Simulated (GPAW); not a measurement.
# Magnetic state of CaSi3Ir from several starts

Does CaSi3Ir prefer parallel or opposed moments, or none?

Program: GPAW 26.7.0. Level of theory: PBE; plane waves with GPAW's PAW setups, scalar-relativistic. Results are calculated unless marked as measured.

**1. Starting point**

The structure is tetragonal, space group I4mm (No. 107). Conventional cell: a = 4.189 Å, b = 4.189 Å, c = 9.887 Å, α = 90.00°, β = 90.00°, γ = 90.00°. Nearest to Ca lie 12 Si at 3.10 to 3.31 Å and 4 Ir at 3.30 Å. Si has 1 Ir at 2.35 Å and 4 Si at 2.57 Å and 4 Ca at 3.10 Å nearest. Nearest to Si lie 2 Ir at 2.37 Å and 6 Si at 2.57 to 2.96 Å and 4 Ca at 3.17 to 3.31 Å. Nearest to Ir lie 5 Si at 2.35 to 2.37 Å and 4 Ca at 3.30 Å. Farther neighbours are not listed.

The cell comes from a database of computed structures and need not be the stable phase.

**2. Order 1, typed as ferro +**

The parallel start comes first: it fits the smallest cell, keeps the most symmetry and shows whether parallel moments form.

order1.py

```python
import json
import numpy as np
from ase import Atoms
from ase.parallel import paropen, parprint
from gpaw import GPAW

atoms = Atoms(['Ca', 'Si', 'Si', 'Si', 'Ir'],
    cell=[[-2.0945033, 2.0945033, 4.94328244],
         [2.0945033, -2.0945033, 4.94328244],
         [2.0945033, 2.0945033, -4.94328244]],
    scaled_positions=[[0.99997465, 0.99997465, 0.0],
         [0.40895194, 0.40895194, 0.0],
         [0.25904259, 0.75904259, 0.5],
         [0.75904259, 0.25904259, 0.5],
         [0.64711824, 0.64711824, 0.0]],
    pbc=True,
    magmoms=[0.0, 0.0, 0.0, 0.0, 1.0])
atoms.calc = GPAW(mode={'name': 'pw', 'ecut': 550},
    xc='PBE',
    kpts={'size': (10, 10, 10), 'gamma': True},
    occupations={'name': 'fermi-dirac', 'width': 0.05},
    convergence={'density': 1e-05, 'energy': 1e-05},
    maxiter=200,
    symmetry={'tolerance': 1e-4},
    txt='order1.txt')
e = atoms.get_potential_energy(force_consistent=True)
res = {'free_energy': e, 'energy_sigma0': atoms.get_potential_energy(), 'fermi_energy': atoms.calc.get_fermi_level()}
res['moments'] = atoms.get_magnetic_moments().tolist()
res['total'] = atoms.get_magnetic_moment()
parprint('site moments (muB):', np.round(res['moments'], 3))
parprint(f"total moment: {res['total']:.3f} muB")
parprint(f'free energy: {e:.6f} eV')
atoms.calc.write('order1.gpw')
n = atoms.calc.get_pseudo_density()
up, down = (atoms.calc.get_pseudo_density(spin=i) for i in (0, 1))
np.savez('grids.npz', density=n, spin=up - down)
with paropen('results.json', 'w') as f:
    json.dump(res, f)
```

Run with:

```bash
> OMP_NUM_THREADS=1 mpirun -n 4 gpaw python order1.py > order1.log
```

The log of the run:

```text
site moments (muB): [-0. -0. -0. -0.  0.]
total moment: -0.000 muB
free energy: -30.670612 eV

--- order1.txt ---
Input parameters:
  mode=PW(ecut=550),
  convergence={'density': 1e-05, 'energy': 1e-05},
  kpts=MonkhorstPack(size=(10, 10, 10), gamma=True),
  maxiter=200,
  occupations=Occupations(name='fermi-dirac', width=0.05),
  symmetry=Symmetry(tolerance=0.0001),
  xc=XC(name='PBE')

Diagonalizing LCAO Hamiltonian
Converting LCAO to pw mode

       Ca

       Ir

       Si
         Si
            Si

Atoms  # Å, Bohr magnetons
|   | symbol |         x |         y |        z |    initial magnetic moments |
|---|--------|-----------|-----------|----------|-----------------------------|
| 0 |     Ca |  0.000000 | -0.000000 | 9.886314 | ( 0.0000,  0.0000,  0.0000) |
| 1 |     Si | -0.000000 |  0.000000 | 4.043130 | ( 0.0000,  0.0000,  0.0000) |
| 2 |     Si |  2.094503 |  0.000000 | 2.561041 | ( 0.0000,  0.0000,  0.0000) |
| 3 |     Si |  0.000000 |  2.094503 | 2.561041 | ( 0.0000,  0.0000,  0.0000) |
| 4 |     Ir |  0.000000 | -0.000000 | 6.397776 | ( 0.0000,  0.0000,  1.0000) |

Unit cell  # Å
| periodic |         x |         y |         z |  lengths |     angles |
|----------|-----------|-----------|-----------|----------|------------|
|      yes | -2.094503 |  2.094503 |  4.943282 | 5.762806 | 137.375305 |
|      yes |  2.094503 | -2.094503 |  4.943282 | 5.762806 | 137.375305 |
|      yes |  2.094503 |  2.094503 | -4.943282 | 5.762806 |  61.861108 |

Number of symmetries: 8

BZ-sampling:
  Number of BZ points: 1000
  Number of IBZ points: 102

  Monkhorst-Pack size: [10, 10, 10]
  Monkhorst-Pack shift: [0.05, 0.05, 0.05]

K-points  # in reciprocal-cell coordinates
|     |                                coordinates |     weight |
|-----|--------------------------------------------|------------|
|   0 | (  0.00000000,   0.00000000,   0.00000000) | 0.00100000 |
|   1 | (  0.10000000,  -0.10000000,   0.00000000) | 0.00400000 |
|   2 | (  0.10000000,  -0.10000000,   0.10000000) | 0.00400000 |
|   3 | (  0.10000000,   0.00000000,   0.00000000) | 0.00800000 |
|   4 | (  0.10000000,   0.10000000,  -0.10000000) | 0.00200000 |
|   5 | (  0.20000000,  -0.20000000,   0.00000000) | 0.00400000 |
|   6 | (  0.20000000,  -0.20000000,   0.10000000) | 0.00800000 |
|   7 | (  0.20000000,  -0.20000000,   0.20000000) | 0.00400000 |
|   8 | (  0.20000000,  -0.10000000,   0.00000000) | 0.01600000 |
|   9 | (  0.20000000,  -0.10000000,   0.10000000) | 0.00800000 |
| ... |                                            |            |
| 101 | (  0.50000000,   0.50000000,   0.50000000) | 0.00100000 |

Plane wave coefficients: 2566
Cutoff: 550.0 eV

Spin-components: 2 (collinear spins)
Bands:           27
Projectors:      26
Spin-degeneracy: 1
Datatype:        complex128

Parallelization:
  kpt:    4
  domain: 1
  band:   1

Density:
  Valence electrons: 37.0
  Components: 2
  Grid points: [32 32 32]
  Charge: 0.0  # |e|

Potential:
  Grid points: [32 32 32]

species:
  Ca:
    name:    Calcium
    Z:       20.0
    valence: 10
    core:    10
    charge:  0.0  # [|e|]
    compensation charges:
      type: gauss
      rc: 0.37  # [Å]
      lmax: 2
    cutoffs:
      filter: 2.10  # [Å]
      core: 1.17  # [Å]
    projectors
    | kind |    occ | energy [eV] | rcut [Å] |
    |------|--------|-------------|----------|
    |   3s |  2.000 |     -47.086 |    1.175 |
    |   4s |  2.000 |      -3.766 |    1.175 |
    |   3p |  6.000 |     -28.008 |    1.154 |
    |    p |        |      -0.797 |    1.154 |
    |    d |        |       0.000 |    0.937 |

    Using partial waves for Ca as LCAO basis

  Si:
    name:    Silicon
    Z:       14.0
    valence: 4
    core:    10
    charge:  0.0  # [|e|]
    compensation charges:
      type: gauss
      rc: 0.33  # [Å]
      lmax: 2
    cutoffs:
      filter: 1.86  # [Å]
      core: 2.06  # [Å]
    projectors
    | kind |    occ | energy [eV] | rcut [Å] |
    |------|--------|-------------|----------|
    |   3s |  2.000 |     -10.812 |    1.058 |
    |   3p |  2.000 |      -4.081 |    1.058 |
    |    s |        |      16.399 |    1.058 |
    |    p |        |      23.130 |    1.058 |
    |    d |        |       0.000 |    1.058 |

    Using partial waves for Si as LCAO basis

  Ir:
    name:    Iridium
    Z:       77.0
    valence: 15
    core:    62
    charge:  0.0  # [|e|]
    compensation charges:
      type: gauss
      rc: 0.40  # [Å]
      lmax: 2
    cutoffs:
      filter: 2.40  # [Å]
      core: 2.36  # [Å]
    projectors
    | kind |    occ | energy [eV] | rcut [Å] |
    |------|--------|-------------|----------|
    |   6s |  2.000 |      -6.307 |    1.296 |
    |   5p |  6.000 |     -54.741 |    1.328 |
    |   6p |  0.000 |      -1.224 |    1.328 |
    |   5d |  7.000 |      -7.169 |    1.286 |
    |    s |        |      20.905 |    1.296 |
    |    d |        |      20.043 |    1.286 |

    Using partial waves for Ir as LCAO basis

Reference energy: -526654.751318  # eV

eigensolver:
  PPCG
  Converge bands: occupied
  niter=2

density mixing:
  MSR1-Mixer
  Pratt-step length: 0.05
  Maximum mixing coefficient: 0.75
  Old densities: 10
  SVD Regularization: 0.005
  Good broyden scale: 1.0
  Trust region scale: 1.0
  Backstep threshold: 4.0
  History deletion threshold: 6.0
  Fourier metric: weight=20.0, sigma=0.015

occupation numbers:
  Fermi-Dirac:
    width: 0.0500  # eV

poisson solver:
  ecut: 4400.0  # eV

xc functional:
  name: PBE with 2 nearest neighbor stencil

convergence criteria:
- Maximum integral of absolute [dens]ity change: 1e-05 electrons / valence electron
- Maximum [total energy] change in last 3 cyles: 1e-05 eV / valence electron
- Maximum integral of absolute [eigenst]ate change: 4e-08 eV^2 / valence electron
maximum number of iterations: 200

SCF iterations
|iter     |      energy | eigst |  dens |  magmom |
|---------|-------------|-------|-------|---------|
|iter:   1|       0s |  -30.480547 | +0.45 |       |  +1.0052|
|iter:   2|       7s |  -30.618875 | -1.13 | -1.10 |  +0.9625|
|iter:   3|      14s |  -30.806106 | -2.02 | -1.13 |  +0.4784|
|iter:   4|      20s |  -30.728303 | -1.94 | -1.37 |  +0.2074|
|iter:   5|      27s |  -30.681517 | -2.61 | -1.71 |  +0.1238|
|iter:   6|      33s |  -30.664724 | -2.55 | -1.90 |  +0.0306|
|iter:   7|      40s |  -30.661964 | -3.27 | -2.26 |  +0.0119|
|iter:   8|      47s |  -30.661910 | -4.58 | -2.62 |  +0.0067|
|iter:   9|      53s |  -30.661919c| -5.44 | -3.02 |  +0.0012|
|iter:  10|      60s |  -30.661924c| -6.43 | -3.58 |  +0.0000|
|iter:  11|      67s |  -30.661926c| -6.99 | -3.88 |  -0.0002|
|iter:  12|      70s |  -30.661926c| -7.76c| -4.57 |  -0.0001|
|iter:  13|      73s |  -30.661926c| -8.18c| -5.02c|  -0.0000|

Converged in 13 steps
Energy contributions relative to reference atoms: (reference = -526654.751318)

Energy contributions:
  Kinetic:          28.819212
  Coulomb:         -21.525483
  Zero:             -0.813640
  External:          0.000000
  Xc:              -37.133328
  Entropy:          -0.017373
  Spinorbit:         0.000000
  ----------------------------
  Free energy:     -30.670612
  Extrapolated:    -30.661926

dipole moment: (-19.069728, -19.069728, 79.023667)  # |e|*Ang

Total magnetic moment: (0.000000, 0.000000, -0.000035)

Local magnetic moments
|        x |        y |         z |
|----------|----------|-----------|
| 0.000000 | 0.000000 | -0.000000 |  # Ca   0
| 0.000000 | 0.000000 | -0.000011 |  # Si   1
| 0.000000 | 0.000000 | -0.000001 |  # Si   2
| 0.000000 | 0.000000 | -0.000001 |  # Si   3
| 0.000000 | 0.000000 |  0.000006 |  # Ir   4

Fermi level: 8.371
Eigenvalues  # (at kpt = [0.000, 0.000, 0.000])
| band index |      eig [eV] | occ [0-1] |      eig [eV] | occ [0-1] |
|------------|---------------|-----------|---------------|-----------|
|          0 |       -40.667 |     1.000 |       -40.667 |     1.000 |
|        ... |               |           |               |           |
|         10 |         3.312 |     1.000 |         3.312 |     1.000 |
|         11 |         3.312 |     1.000 |         3.312 |     1.000 |
|         12 |         4.221 |     1.000 |         4.221 |     1.000 |
|         13 |         5.602 |     1.000 |         5.602 |     1.000 |
|         14 |         5.831 |     1.000 |         5.831 |     1.000 |
|         15 |         6.023 |     1.000 |         6.023 |     1.000 |
|         16 |         7.227 |     1.000 |         7.227 |     1.000 |
|         17 |         7.227 |     1.000 |         7.227 |     1.000 |
|         18 |         8.980 |     0.000 |         8.980 |     0.000 |
|         19 |         8.980 |     0.000 |         8.980 |     0.000 |
|         20 |         9.265 |     0.000 |         9.265 |     0.000 |
|         21 |        11.429 |     0.000 |        11.429 |     0.000 |
|         22 |        12.833 |     0.000 |        12.416 |     0.000 |
|         23 |        12.833 |     0.000 |        12.833 |     0.000 |
|         24 |        13.283 |     0.000 |        12.833 |     0.000 |
|         25 |        13.871 |     0.000 |        13.283 |     0.000 |
|         26 |        14.066 |     0.000 |        14.059 |     0.000 |

No gap
No difference between direct/indirect transitions
```

It took 86 s on 4 MPI ranks of Arm Neoverse V1, shared host; peak memory 1.1 GiB.

The spin moment in the augmentation sphere vanishes on all atoms.

This step gave:

- final state: non-magnetic

After 13 cycles the seed has died away: no moment is left.

[end of part 1 of 2]

[Logs and program files are shortened in this print: banners, set-up blocks, solver, clock and traceback lines can be left out without a mark of their own.]

[Logs are printed without paths, hosts, clocks, repeated set-up lines and the standing remarks that a program may print on its own settings, such as how far it seeks lower states.]

[Hosts, paths, dates, database ids (printed as entryN), source tags and the programs' standing remarks are cut or masked in the printed files.]

[Where a cell is said to come from a database of computed structures, the database is the Materials Project.]
